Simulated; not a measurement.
# H_i (antibonding, by N) in GaN (P6_3mc): charge-transition levels and formation energies

Wanted: the transition levels of a hydrogen interstitial in GaN (P6_3mc), from a cell of 72 host atoms with 1 H put in.

Calculated with an electronic-structure code; place-levels on r2SCAN runs: charge-transition levels and formation energies with image-charge correction and potential alignment at the atomic sites; PAW set soft_1.

## Step 1: The starting structure

The cell holds 73 atoms: 36 Ga, 36 N and 1 H. Its edges and angles: a = 9.836 Å, b = 9.836 Å, c = 10.679 Å, α = 90.0°, β = 90.0°, γ = 120.0°. It derives from GaN (space group P6_3mc). Nearest the centre at fractional (0.614, 0.562, 0.405): H73 at 0.00 Å, N35 at 1.06 Å, Ga58 at 1.92 Å, Ga34 at 1.92 Å, Ga33 at 1.94 Å, N67 at 2.49 Å, N43 at 2.49 Å, N60 at 2.84 Å.

Coordinates:

```xyz
73
Lattice="9.8363 0.0000 0.0000 -4.9182 8.5185 0.0000 0.0000 0.0000 10.6787" Properties=species:S:1:pos:R:3 pbc="T T T"
Ga    1.6394    0.9465    2.6649
Ga    0.0000    1.8930    5.3346
N     1.6394    0.9465    4.6767
N     0.0000    1.8930    2.0070
Ga    1.6394    0.9465    8.0042
Ga    0.0000    1.8930   10.6739
N     1.6394    0.9465   10.0160
N     0.0000    1.8930    7.3464
Ga    0.0000    3.7860    2.6649
Ga   -1.6394    4.7325    5.3346
N     0.0000    3.7860    4.6767
N    -1.6394    4.7325    2.0070
Ga    0.0000    3.7860    8.0042
Ga   -1.6394    4.7325   10.6739
N     0.0000    3.7860   10.0160
N    -1.6394    4.7325    7.3464
Ga   -1.6394    6.6255    2.6649
Ga   -3.2788    7.5720    5.3346
N    -1.6394    6.6255    4.6767
N    -3.2788    7.5720    2.0070
Ga   -1.6394    6.6255    8.0042
Ga   -3.2788    7.5720   10.6739
N    -1.6394    6.6255   10.0160
N    -3.2788    7.5720    7.3464
Ga    4.9182    0.9465    2.6649
Ga    3.2788    1.8930    5.3346
N     4.9182    0.9465    4.6767
N     3.2788    1.8930    2.0070
Ga    4.9182    0.9465    8.0042
Ga    3.2788    1.8930   10.6739
N     4.9182    0.9465   10.0160
N     3.2788    1.8930    7.3464
Ga    3.2788    3.7860    2.6649
Ga    1.6394    4.7325    5.3346
N     3.2788    3.7860    4.6767
N     1.6394    4.7325    2.0070
Ga    3.2788    3.7860    8.0042
Ga    1.6394    4.7325   10.6739
N     3.2788    3.7860   10.0160
N     1.6394    4.7325    7.3464
Ga    1.6394    6.6255    2.6649
Ga    0.0000    7.5720    5.3346
N     1.6394    6.6255    4.6767
N     0.0000    7.5720    2.0070
Ga    1.6394    6.6255    8.0042
Ga    0.0000    7.5720   10.6739
N     1.6394    6.6255   10.0160
N     0.0000    7.5720    7.3464
Ga    8.1969    0.9465    2.6649
Ga    6.5575    1.8930    5.3346
N     8.1969    0.9465    4.6767
N     6.5575    1.8930    2.0070
Ga    8.1969    0.9465    8.0042
Ga    6.5575    1.8930   10.6739
N     8.1969    0.9465   10.0160
N     6.5575    1.8930    7.3464
Ga    6.5575    3.7860    2.6649
Ga    4.9182    4.7325    5.3346
N     6.5575    3.7860    4.6767
N     4.9182    4.7325    2.0070
Ga    6.5575    3.7860    8.0042
Ga    4.9182    4.7325   10.6739
N     6.5575    3.7860   10.0160
N     4.9182    4.7325    7.3464
Ga    4.9182    6.6255    2.6649
Ga    3.2788    7.5720    5.3346
N     4.9182    6.6255    4.6767
N     3.2788    7.5720    2.0070
Ga    4.9182    6.6255    8.0042
Ga    3.2788    7.5720   10.6739
N     4.9182    6.6255   10.0160
N     3.2788    7.5720    7.3464
H     3.2788    4.7864    4.3293
```

Known beforehand: the electronic dielectric constant, (5.83, 5.83, 6.02), and the static one, (10.10, 10.10, 11.19), computed on the host (DFPT, PBEsol, on the r2SCAN cell), and a cell off the functional's own equilibrium shifts the ionic part.

The relaxed host is scaled by +3.0 % along all axes; the dielectric constants are those of the unstrained host.

The cell's shortest repeat is 9.8 Å.

## Step 2: What was run first

Levels follow from differences of total energies between charge states, each relaxed by itself.

Random displacements of about 0.05 Å break the site symmetry at the start, so that the relaxation can reach a distorted minimum if there is one. Forces are taken at one point at (¼, ¼, ¼). The cell holds 1 electron more than the neutral one, with a uniform background that keeps it neutral on the whole.

The sampling was tested on the host first: at the k-points planned (1x1x1 shifted 0.25 0.25 0.25) its energy lies -0.022 eV an atom from the dense-mesh value, a large miss, so this sampling is coarse for the host.

One of the inputs; charge, spin and start change from state to state.

The input, qm1.relax/input.yaml:

```yaml
crystal:
  lattice:
    - [3.27877072, 0.0, 0.0]
    - [-1.63938536, 2.83949874, 0.0]
    - [0.0, 0.0, 5.33934656]
  atoms:
    - { symbol: Ga, position: [0.66666667, 0.33333333, 0.49910624] }
    - { symbol: Ga, position: [0.33333333, 0.66666667, 0.99910624] }
    - { symbol: "N", position: [0.66666667, 0.33333333, 0.87589376] }
    - { symbol: "N", position: [0.33333333, 0.66666667, 0.37589376] }
  supercell: [3, 3, 2]
  defects:
    - { interstitial: { symbol: H, position: [0.614274, 0.561881, 0.405413] } }
total_charge: -1
basis:
  ecutwfc: 500
  xc_grid: 2
hamiltonian:
  xc: r2scan
  pseudopotentials: { kind: paw, paw: { folder: soft_1 } }
kpoints:
  mp_grid: { grid: [1, 1, 1], shift: [0.25, 0.25, 0.25] }
scf:
  occupations: { method: fixed }
  max_iter: 80
output:
  forces: true
  charged_corrections: { epsilon: [5.83, 5.83, 6.02], static_epsilon: [10.1, 10.1, 11.19] }
relax:
  f_tol: 0.02
  max_steps: 80
  random_displacement: { amplitude: 0.05, seed: 4203 }
checkpoint:
  write: "../qm1.relax.run"
  compress: false
  write_wavefunctions: true
  write_every: 100000
```

Started as:

```
$ dft run input.yaml --threads 4 --pin off --max-ram 15073MiB --backend cpu --events-out ev --progress --plain --runs-dir out
```

The relaxed structure is kept and the sampling changed to a 2×2×2 shifted mesh.

The run of this state that the levels use, under r2SCAN:

The input, qm1.point/input.yaml:

```yaml
crystal:
  checkpoint: "../qm1.relax.run"
  host: checkpoint
total_charge: -1
basis:
  ecutwfc: 500
  xc_grid: 2
hamiltonian:
  xc: r2scan
  pseudopotentials: { kind: paw, paw: { folder: soft_1 } }
kpoints:
  mp_grid: { grid: [2, 2, 2], shift: [0.5, 0.5, 0.5] }
scf:
  occupations: { method: fermi_dirac, width: 0.01 }
  max_iter: 80
output:
  forces: true
  eigenvalues: true
  charged_corrections:
    epsilon: [5.83, 5.83, 6.02]
    static_epsilon: [10.1, 10.1, 11.19]
    defect_position: [0.614274, 0.561881, 0.405413]
  eigenstates: { localisation: true }
  populations: true
  band_densities: [{ bands: [v1, v1] }, { bands: [c1, c1] }]
  write_density: true
  write_potential: true
  volumetric_format: npy
checkpoint:
  read: "../qm1.relax.run"
  write: "../qm1.point.run"
  compress: false
  write_wavefunctions: false
  write_every: 100000
```

Relaxations under r2SCAN at one point at (¼, ¼, ¼); times on 4 threads of Arm Neoverse V2, shared host:

| charge | moment (μB) | occupations | outcome | steps | largest displacement against the far atoms (Å) | time |
| --- | --- | --- | --- | --- | --- | --- |
| −1 | 0 | fixed | converged | 15 | 0.90 | 6.8 min |
| 0 | 1 | fixed | converged | 14 | 0.68 | 15 min |
| +1 | 0 | fixed | converged | 11 | 0.28 | 4.9 min |

Single points under r2SCAN at a 2×2×2 shifted mesh; times on 4 threads of Arm Neoverse V2, shared host:

| charge | moment (μB) | occupations | outcome | time |
| --- | --- | --- | --- | --- |
| −1 | 0 | fermi-dirac | converged | 3.3 min |
| 0 | 1 | fermi-dirac | converged | 6.3 min |
| +1 | 0 | fermi-dirac | converged | 2.6 min |

Distances (Å) from H73 to the nearest atoms after relaxation with r2SCAN:

| charge | moment (μB) | 1. | 2. | 3. | 4. | 5. | 6. |
| --- | --- | --- | --- | --- | --- | --- | --- |
| −1 | 0 | N 1.03 | N 2.17 | N 2.19 | Ga 2.23 | Ga 2.32 | Ga 2.34 |
| 0 | 1 | N 1.03 | N 2.20 | Ga 2.20 | N 2.21 | Ga 2.22 | Ga 2.23 |
| +1 | 0 | N 1.04 | Ga 2.12 | Ga 2.12 | Ga 2.15 | N 2.34 | N 2.34 |

## Step 3: Placing the levels, r2SCAN

A charged cell interacts with its images and the background, and its potential has another zero than the host's. place-levels removes the first by a point-charge model, screened by the static dielectric constant since the ions have relaxed around the charge, and the second by comparing potentials at atoms far from the defect.

The host is a run of the defect-free crystal in the same cutoffs, grids and k-points, so that basis and sampling errors cancel in part in the differences. The host is run in a cell of 4 atoms on a matching mesh. Its band edges are searched through the zone by a band path, so the gap is smaller than, or equal to, that on the mesh. Chemical potentials are energies per atom of H (H2 molecule), run with the same functional and cutoff.

The input, levels.point.yaml:

```yaml
host:
  run: host.point.run
states: [qm1.point.run, q0_M1.point.run, qp1.point.run]
geometry_from:
  qm1.point.run: qm1.relax.run
  q0_M1.point.run: q0_M1.relax.run
  qp1.point.run: qp1.relax.run
  host.point.run: host.relax.run
chemical_potentials:
  H:
    energy: -15.945394
    dataset: "<sha256 of the dataset>"
epsilon: [5.83, 5.83, 6.02]
static_epsilon: [10.1, 10.1, 11.19]
vertical:
  - { from: qm1.point.run, to: qm1.point_neutral.run }
  - { from: qp1.point.run, to: qp1.point_neutral.run }
```

Started as:

```
$ dft place-levels levels.point.yaml -- --threads 4 --pin off --max-ram 15073MiB
```

Numbers of over 12 decimals in the logs are rounded to 6 here.

What it wrote:

```text
[... repeated set-up lines and file paths are left out, and long positions are rounded to six places ...]
(+1/0) 2.425 eV above the valence edge (+2.692 eV without the band-filling correction), in the conduction band
(0/-1) 2.559 eV above the valence edge (+2.960 eV without the band-filling correction), in the conduction band
formation energy of charge +1: -0.320 eV with the Fermi level at the valence edge
formation energy of charge 0: +2.105 eV with the Fermi level at the valence edge
formation energy of charge -1: +4.665 eV with the Fermi level at the valence edge
vertical -1 to 0: no energy, since no alignment is typed
  the change from vertical[0].from (qm1.point.run) to vertical[0].to (qm1.point_neutral.run): by its potential at epsilon [5.83, 5.83, 6.02] it stands at 0.497 0.292 0.502, with an rms radius of about 2.3 Å (1.2 1.5 1.3 Å across the planes of the cell's [...]
vertical +1 to 0: no energy, since no alignment is typed
  the change from vertical[1].from (qp1.point.run) to vertical[1].to (qp1.point_neutral.run): by its potential at epsilon [5.83, 5.83, 6.02] it stands at 0.459 0.159 0.492, with an rms radius of about 5.7 Å (3.1 3.2 3.6 Å across the planes of the cell's [...]
  edges by r2scan, gap 1.734 eV; the host is sampled to repeats of 19.67 Å
  the defect's cells are sampled to repeats of 19.67 Å, like sampling
  charge +1: -150370.8487 eV with its correction of +0.209 eV, at epsilon [10.1, 10.1, 11.19], aligned at sites: +0.0052 eV, mean over 34 atomic sites at or beyond 4.92 Å from the defect at [0.6143, 0.5619, 0.4054], with -0.000042 for the charge's moments and [...]
  charge 0: +0.000 eV for its dipole among its images, +0.000 omitted
  charge -1: -150348.8287 eV with its correction of +0.140 eV, at epsilon [10.1, 10.1, 11.19], aligned at sites: +0.0638 eV, mean over 34 atomic sites at or beyond 4.92 Å from the defect at [0.6143, 0.5619, 0.4054], with +0.000000 for the charge's moments and [...]
  of states[2] (qp1.point.run): it parts from the run at its places by a charge that spreads by about 3.2 Å along one vector (1.5 Å or more is wide), by its potential at epsilon [5.83, 5.83, 6.02], taken for that of held ions (one typed too small widens it), [...]
  of states[1] (q0_M1.point.run): a band-filling correction moves a carrier to the host's band edge, which changes its energy by -0.266 eV; its displacements don't fall off away from the defect: farther atoms stand 0.014 Å off the host's places. [...]
  of states[0] (qm1.point.run): it parts from the run at its places by a charge that spreads by about 1.5 Å along one vector (1.5 Å or more is wide), by its potential at epsilon [5.83, 5.83, 6.02], taken for that of held ions (one typed too small widens it), [...]
  of vertical[0].from (qm1.point.run): its displacements don't fall off away from the defect: farther atoms stand 0.022 Å off the host's places. [...]
  of vertical[0].to (qm1.point_neutral.run): its displacements don't fall off away from the defect: farther atoms stand 0.022 Å off the host's places. [...]
  of vertical[1].from (qp1.point.run): it parts from the run at its places by a charge that spreads by about 3.2 Å along one vector (1.5 Å or more is wide), by its potential at epsilon [5.83, 5.83, 6.02], taken for that of held ions (one typed too small [...]
  of vertical[1].to (qp1.point_neutral.run): its moments are held at its close (magnetization.spin_locking), by a field of 0.282 eV a Bohr magneton, and its energy and levels are of the state that this holds: a run that lets them go can end lower; [...]
```

Wall time 0.28 s (4 threads of Arm Neoverse V2, shared host).

Levels between the charges placed, in eV above the valence top:

|  | gap (eV) | (+1/0) | (0/−1) |
| --- | --- | --- | --- |
| r2SCAN | 1.73 | 2.43 | 2.56 |

Corrections by state:

| charge | moment (μB) | image terms and alignment (eV) | band filling (eV) | ε used | over the lowest of its charge, as the program ranks them, band filling apart (eV) |
| --- | --- | --- | --- | --- | --- |
| +1 | 0.0 | 0.209 | - | principal values (10.10, 10.10, 11.19) | 0.000 |
| 0 | 1.0 | 0.000 | -0.266 | - | 0.000 |
| −1 | 0.0 | 0.140 | -0.667 | principal values (10.10, 10.10, 11.19) | 0.000 |

The charged structures listed were also run neutral, and place-levels reads from each pair, by the potential or the spins, how wide the charge is by which they differ; that can be the carrier of either run.

| charge | rms radius (Å) | spread where it is widest against the cell (Å) | wide from (Å) | reading |
| --- | --- | --- | --- | --- |
| +1 | 5.7 | 3.21 | 1.48 | wide |
| −1 | 2.3 | 1.52 | 1.48 | wide |

The neutral runs of these pairs need not share the spin of the lowest neutral state, and very wide values only mean spread over the cell.

From the program's caveats on the states, each cut to its opening words:

- charge +1: it parts from the run at its places by a charge that spreads by about 3.2 Å along one vector (1.5 Å or more is wide), by its potential at epsilon [5.83, 5.83, [...]
- charge 0 (1 μB): a band-filling correction moves a carrier to the host's band edge, which changes its energy by -0.266 eV
- charge 0 (1 μB): its displacements don't fall off away from the defect: farther atoms stand 0.014 Å off the host's places
- charge 0 (1 μB): flagged: stability check not made
- charge −1: it parts from the run at its places by a charge that spreads by about 1.5 Å along one vector (1.5 Å or more is wide), by its potential at epsilon [5.83, 5.83, [...]
- charge −1: a band-filling correction moves a carrier to the host's band edge, which changes its energy by -0.667 eV
- charge −1: the host's ions (past the first shell or, of a walk that freed a part, those that it held) aren't shown at rest: they stand up to 0.199 Å off their sites, 1.09 [...]
- charge −1: its displacements don't fall off away from the defect: farther atoms stand 0.022 Å off the host's places

Formation energies (eV), elemental references (Δμ(H) = 0.00 eV):

| charge | Fermi level at the valence top | at the conduction bottom |
| --- | --- | --- |
| +1 | -0.32 | 1.41 |
| 0 | 2.11 | 2.11 |
| −1 | 4.66 | 2.93 |

## Step 4: Effect of the sampling

The relaxations' own energies give the levels at their sampling, for comparison.

The input, levels.relax_mesh.yaml:

```yaml
host:
  run: host.relax.run
states: [qm1.relax.run, q0_M1.relax.run, qp1.relax.run]
chemical_potentials:
  H:
    energy: -15.945394
    dataset: "<sha256 of the dataset>"
```

Started as:

```
$ dft place-levels levels.relax_mesh.yaml -- --threads 4 --pin off --max-ram 15073MiB
```

What it wrote:

```text
[...]
formation energy of charge +1: -0.308 eV with the Fermi level at the valence edge
formation energy of charge 0: +2.098 eV with the Fermi level at the valence edge
formation energy of charge -1: +4.512 eV with the Fermi level at the valence edge
  edges by r2scan, gap 1.743 eV; the host is sampled to repeats of 14.52 Å
[... the lines on each state left out ...]
```

Elapsed: 0.1 s, on 4 threads.

Levels between neighbouring charges, in eV above the valence top:

|  | gap (eV) | (+1/0) | (0/−1) |
| --- | --- | --- | --- |
| one point at (¼, ¼, ¼) | 1.74 | 2.41 | 2.41 |
| a 2×2×2 shifted mesh | 1.73 | 2.43 | 2.56 |

Going from one point at (¼, ¼, ¼) to a 2×2×2 shifted mesh moves formation energies against the elements by up to 0.15 eV; band-filling terms, which differ between samplings, are in these energies.

## Step 5: Outcome

```
gap of the host                                                             : 1.73 eV (r2SCAN)
level (plus 1/0)                                                            : 2.43 eV above the valence top, past the conduction bottom (2.69 eV above the valence top without the band-filling term)
level (0/minus 1)                                                           : 2.56 eV above the valence top, past the conduction bottom (2.96 eV above the valence top without the band-filling term)
lowest of the charges placed, just above the valence top (0.02 eV)          : +1
lowest of the charges placed, just below the conduction bottom (0.02 eV)    : +1
lowest formation energy at mid-gap of the charges run, elemental references : 0.55 eV
```

In words: Of the charges placed (−1, 0 and +1), +1 is the lowest from 0.02 eV above the valence top to 0.02 eV below the conduction bottom, a gap of 1.73 eV. Charges above +1 were not placed, so these runs say nothing of levels that involve them. States placed: +1 at 0 μB; 0 at 1 μB; −1 at 0 μB. Other spin states or structures, where not listed, weren't placed. The program finds carriers beyond a band edge of the host and adds a band-filling term at charge −1 (-0.67 eV) and 0 (-0.27 eV); steps to such a charge show no bound level, and a defect level inside a band would be read the same way. At charge −1 the atom put in ends up to 0.8 Å from its starting place, so the name tells the start alone and the levels can join different sites. H is taken at its element; compounds, which aren't counted here, bound the chemical potentials and would shift these formation energies. Going from one point at (¼, ¼, ¼) to a 2×2×2 shifted mesh moves formation energies against the elements by up to 0.15 eV; band-filling terms, which differ between samplings, are in these energies. Limits: r2SCAN makes the gap too small and tends to spread out bound carriers; where a gas molecule sets a chemical potential or the host's formation energy, its binding is uncorrected; force components of up to 0.36 eV/Å remain in a run at the final settings.

[Logs are printed without paths, hosts, clocks, repeated set-up lines and the standing remarks that a program may print on its own settings, such as how far it seeks lower states.]

[Hosts, paths, dates, database ids (printed as entryN), source tags and the programs' standing remarks are cut or masked in the printed files.]

[Where a table of states has a column of steps, it counts the stored structures, which are thinned; the runs took as many ionic steps or more.]

[A defect's name tells the site on which it was built; relaxed atoms can leave that site.]

[For some hosts the program warned that the k-mesh of the response run may be too coarse for force constants and the static dielectric constant; such warnings are not shown here.]
